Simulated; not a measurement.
## Glassy 75SiO2-11Al2O3-11K2O-2BeO (mol %) (141 atoms): a reference run and its variants

Density of this cell: 2.54 g/cm³. The cell holds 141 atoms: 33 Si, 10 Al, 10 K, 1 Be and 87 O. Cell: a = 12.494 Å, b = 12.494 Å, c = 12.494 Å, α = 90.0°, β = 90.0°, γ = 90.0°. 141 atoms (33 Si, 10 Al, 10 K, 1 Be, 87 O) placed at random at 2.41 g/cm³, melted at 4000 K for 10 ps at fixed volume with the Morse and Coulomb pair potential with partial charges (Pedone, Malavasi, Menziani, Cormack and Segre, J. Phys. Chem. B 110, 11780 (2006)). Quenched from 4000 K to 300 K at 50 K/ps and fixed volume, held 10 ps at zero pressure.

Geometry: as built.

Reference run: Kohn-Sham DFT, PBE, PAW (set soft_2), plane waves, cutoff 420 eV, Γ point, fixed occupations.

```
r.m.s. force component                           : 1.41 eV/Å
pressure                                         : 5.952 GPa
gap (highest filled to lowest empty level) : 3.845 eV
SCF cycles                                       : 9
time                                             : 27 s on 8 threads of Arm Neoverse V2, shared host
```

Q: Estimate how much each variant changes the results, and its time and memory.
- cutoff 250 eV
- rPW86 exchange with PBE correlation+rVV10
- k-mesh 2×2×2
- own harder PAW set (960 eV)
- repeat of the reference

Differences are against the plane-wave reference (Kohn-Sham DFT, PBE, PAW (set soft_2), plane waves), whose r.m.s. force component is 1.41 eV/Å. Energies are set beside the reference only for runs with its functional, potentials and electron count. The program adds a Pulay correction for the finite basis to its stress, so pressure follows the cutoff otherwise than in a code without one. Times are for 8 threads of Arm Neoverse V2, shared host. The reference's time includes ELF and grids, which some other runs skip.

```csv
run,"Δ force, r.m.s. (meV/Å)",share of r.m.s. force (%),Δ energy (meV/atom),Δ pressure (GPa),Δ gap (eV),cycles,time,host memory (GiB)
reference,-,-,-,-,-,9,27 s,3.0
cutoff 250 eV,133,9.42,1188,2.14,-0.116,10,15 s,1.6
rPW86 exchange with PBE correlation+rVV10,52.3,3.71,-,-0.607,-0.327,10,35 s,3.5
k-mesh 2×2×2,0.877,0.0622,-0.198,0.0012,0.0019,9,4.5 min,12
own harder PAW set (960 eV),7.17,0.508,-,-0.0558,0.0024,13,1.7 min,13
repeat of the reference,0,0,0,0,0,9,25 s,3.0
```

Among the changes of functional, dispersion, potentials or spin set against this reference, rPW86 exchange with PBE correlation+rVV10 moves the forces most, by 52 meV/Å r.m.s. (3.7 %). Among numerical settings the force difference runs from 0.88 meV/Å (k-mesh 2×2×2) to 133 meV/Å (cutoff 250 eV). 

[Logs are printed without paths, hosts, clocks, repeated set-up lines and the standing remarks that a program may print on its own settings, such as how far it seeks lower states.]

[Hosts, paths, dates, database ids (printed as entryN), source tags and the programs' standing remarks are cut or masked in the printed files.]
